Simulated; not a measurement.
# The CdS/CdSe superlattice along [001]: levels across the interface, part 3 of 3

Wanted: how the levels line up in the CdS/CdSe superlattice along [001]. Spin–orbit coupling is left out of the bands unless a step names it.

DFT, LDA, plane-wave PAW, default files, scalar-relativistic.

So far, gap on the k-mesh (eV): step 3 (bands by layer) 0.571.

## 5. An end member: CdSe (continued)

The DOS has structure finer than the step of the table below, so its rows give means over 0.5 eV, whole bins alone (the curve runs from -14.5 to 6.52 eV). Peaks (eV: height): total -12.48: 18.5, -7.98: 51.3, -7.68: 50.1, -4.28: 6.97; Cd 4d -7.98: 48.3, -7.68: 49.7; Se 4p -7.98: 2.76, -4.28: 4.23, -1.58: 3.74, 3.62: 0.642; Se 4s -12.48: 16.3; Cd 5s -12.58: 0.911, -4.28: 2.33, 3.62: 1.10.

* holds the states left over by the projection beside any projected weight of its own. The DOS by E, zero at the valence-band maximum; means over each step; values in states/eV/cell:

| E (eV) | total | Cd 4d | Se 4p | Se 4s | Cd 5s | Cd 5p* |
| --- | --- | --- | --- | --- | --- | --- |
| -13.5 | 0 | 0 | 0 | 0 | 0 | 0 |
| -13.0 | 0.873 | 0.0213 | 0.00166 | 0.673 | 0.175 | 3.1e-4 |
| -12.5 | 7.13 | 0.511 | 0.00880 | 6.14 | 0.440 | 0.00500 |
| -12.0 | 0 | 0 | 0 | 0 | 0 | 0 |
| -11.5 | 0 | 0 | 0 | 0 | 0 | 0 |
| -11.0 | 0 | 0 | 0 | 0 | 0 | 0 |
| -10.5 | 0 | 0 | 0 | 0 | 0 | 0 |
| -10.0 | 0 | 0 | 0 | 0 | 0 | 0 |
| -9.5 | 0 | 0 | 0 | 0 | 0 | 0 |
| -9.0 | 0 | 0 | 0 | 0 | 0 | 0 |
| -8.5 | 0.0159 | 0.0147 | 0.00117 | 0 | 1.3e-5 | 1.2e-5 |
| -8.0 | 23.3 | 22.2 | 1.05 | 0.0181 | 0.0683 | 0.0214 |
| -7.5 | 15.6 | 15.0 | 0.134 | 0.288 | 0.102 | 0.0179 |
| -7.0 | 1.08 | 0.978 | 0.00642 | 0.0865 | 0.00802 | 0.00316 |
| -6.5 | 0 | 0 | 0 | 0 | 0 | 0 |
| -6.0 | 0 | 0 | 0 | 0 | 0 | 0 |
| -5.5 | 0 | 0 | 0 | 0 | 0 | 0 |
| -5.0 | 0.0307 | 2.2e-4 | 0.0218 | 4.9e-4 | 0.00773 | 4.3e-4 |
| -4.5 | 3.33 | 0.0802 | 2.11 | 0.0564 | 1.05 | 0.0354 |
| -4.0 | 2.40 | 0.119 | 1.45 | 0.0949 | 0.699 | 0.0336 |
| -3.5 | 0.950 | 0.0687 | 0.564 | 0.0701 | 0.228 | 0.0188 |
| -3.0 | 0.812 | 0.0540 | 0.559 | 0.0498 | 0.126 | 0.0243 |
| -2.5 | 3.08 | 0.146 | 2.62 | 0.0440 | 0.125 | 0.137 |
| -2.0 | 3.87 | 0.177 | 3.39 | 0.0289 | 0.0907 | 0.177 |
| -1.5 | 4.09 | 0.207 | 3.61 | 0.0250 | 0.0704 | 0.182 |
| -1.0 | 3.62 | 0.207 | 3.22 | 0.0114 | 0.0320 | 0.143 |
| -0.5 | 1.62 | 0.105 | 1.45 | 0.00316 | 0.00833 | 0.0498 |
| 0.0 | 0.202 | 0.0144 | 0.183 | 1.5e-4 | 3.8e-4 | 0.00390 |
| 0.5 | 0.00206 | 0 | 2.8e-4 | 4.7e-4 | 0.00128 | 2.1e-5 |
| 1.0 | 0.0293 | 4.0e-4 | 0.00834 | 0.00497 | 0.0151 | 4.9e-4 |
| 1.5 | 0.0999 | 0.00115 | 0.0311 | 0.0145 | 0.0501 | 0.00304 |
| 2.0 | 0.282 | 0.00185 | 0.0808 | 0.0342 | 0.145 | 0.0202 |
| 2.5 | 0.989 | 0.00319 | 0.249 | 0.0827 | 0.508 | 0.146 |
| 3.0 | 1.68 | 0.00488 | 0.362 | 0.0873 | 0.685 | 0.542 |
| 3.5 | 3.04 | 0.00846 | 0.576 | 0.0833 | 1.02 | 1.36 |
| 4.0 | 2.27 | 0.00690 | 0.487 | 0.0326 | 0.731 | 1.01 |
| 4.5 | 1.60 | 0.00452 | 0.314 | 0.00891 | 0.396 | 0.880 |
| 5.0 | 2.55 | 0.00566 | 0.329 | 0.00699 | 0.368 | 1.84 |
| 5.5 | 2.84 | 0.00570 | 0.206 | 0.00566 | 0.187 | 2.44 |
| 6.0 | 2.00 | 0.00288 | 0.0702 | 0.00182 | 0.0381 | 1.89 |

From the valence-band maximum. Planar mean, electrostatic potential against z:

z (Å), planar mean, electrostatic potential (eV) and a bar from the least value:
```
     0.00      -1.93 
     0.27      -1.54 #######
     0.41      -1.20 #############
     0.68      -0.87 ####################
     0.82      -0.87 ####################
     1.09      -0.55 #########################
     1.23      -0.43 ############################
     1.50      -0.31 ##############################
     1.64      -0.32 ##############################
     1.91      -0.49 ###########################
     2.05      -0.64 ########################
     2.32      -0.88 ###################
     2.46      -0.88 ###################
     2.74      -1.37 ##########
     2.87      -1.70 ####
     3.15      -1.90 #
     3.28      -1.70 ####
     3.56      -1.05 ################
     3.69      -0.88 ###################
     3.97      -0.82 #####################
     4.10      -0.64 ########################
     4.38      -0.39 #############################
     4.51      -0.32 ##############################
     4.79      -0.35 #############################
     4.92      -0.43 ############################
     5.20      -0.73 ######################
     5.33      -0.87 ####################
     5.61      -0.93 ##################
     5.74      -1.20 #############
     6.02      -1.82 ##
```

Recipe: projected DOS times atomic cross section and asymmetry factor (linear light, 0° from the polarisation), occupied states only, Fermi edge at 77 K, a Lorentzian width of 0.1 eV growing by 0.05 eV per eV of binding energy, and a resolution of 0.15 eV. Curves are cut 10 eV under the photon energy, above any shell that the free atom's threshold puts out of reach, or at the lower edge of the window: 11.2 eV at 21.2 eV, 14.5 eV at 40.8 eV, 14.5 eV at 100 eV, 14.5 eV at 1486.7 eV and 14.5 eV at 9251.7 eV. Matrix elements of the solid and inelastic losses aren't modelled, nor non-dipole terms, which matter above 3 keV.

Share of each shell in the spectrum's area (%), by photon energy:

| shell | 21.2 eV | 40.8 eV | 100 eV | 1486.7 eV | 9251.7 eV |
| --- | --- | --- | --- | --- | --- |
| Cd 5s | 0.0 | 0.1 | 1.5 | 1.2 | 7.8 |
| Cd 4d | 22.2 | 95.4 | 81.2 | 78.3 | 33.7 |
| Se 4s | 0.0 | 0.9 | 11.5 | 8.2 | 42.7 |
| Se 4p | 77.6 | 3.6 | 5.7 | 12.3 | 15.5 |

## 6. Summary of results

```yaml
valence_top_of_cdse_above_that_of_cds: +0.26 eV (mean potential over one period in the middle of each side, tied to the strained bulks)
gaps_of_the_strained_bulks: CdS 0.80 eV, CdSe 0.37 eV
```

The valence top of CdSe above that of CdS comes to +0.26 eV. Step by step: the mean potential in the middle of the CdS side and of the CdSe side, each less its bulk's mean potential counted from that bulk's valence top, puts the two valence tops at -0.14 and +0.12 eV on the superlattice's scale. A full set of core levels wasn't obtained in this session. At 21.2 eV the valence spectrum has its highest listed peaks within 10.8 eV at 1.6 eV (Se 4p), 4.3 eV (Se 4p) and 7.8 eV (Cd 4d). At 1486.7 eV the valence spectrum has its highest listed peak within 13 eV at 7.7 eV (Cd 4d). The shell named is the one with most of the intensity, cross sections included, not always the one with most states there. In the main run, from 1486.7 eV towards hard X-rays the Se 4s share grows by 10 points, as its cross section falls more slowly with photon energy than those of the shells it gains on. Semilocal functionals put filled localised shells such as Cd 4d too near the top of the filled states. Spin–orbit coupling is left out, which matters for the heavy atoms here. The offset carries the semilocal error of both valence tops and lacks spin–orbit coupling, and each side is only a few planes thick. Semilocal gaps are too small as a rule.

Wall times in the study that this comes from, which may hold more runs than are used here (LDA, cutoff 420 eV), all on 3 threads of Intel Xeon at 2.80GHz (Skylake/Cascade Lake), shared host:

| run | formula | atoms | k-mesh | dense mesh | wall time |
| --- | --- | --- | --- | --- | --- |
| cell relaxation | Cd2SeS | 16 | 6×6×1 | – | 66 s |
| SCF, states at listed k-points and DOS | Cd2SeS | 16 | 6×6×1 | 10×10×2 | 3.2 min |
| SCF and DOS | CdS | 4 | 8×8×6 | 12×12×8 | 15 s |
| SCF and DOS | CdSe | 4 | 8×8×6 | 12×12×8 | 25 s |

[Logs are printed without paths, hosts, clocks, repeated set-up lines and the standing remarks that a program may print on its own settings, such as how far it seeks lower states.]

[Hosts, paths, dates, database ids (printed as entryN), source tags and the programs' standing remarks are cut or masked in the printed files.]

[Maps of the electrostatic potential energy from the program leave out the sawtooth potential of an applied field or a dipole correction, so their vacuum need not be flat; work functions include it.]
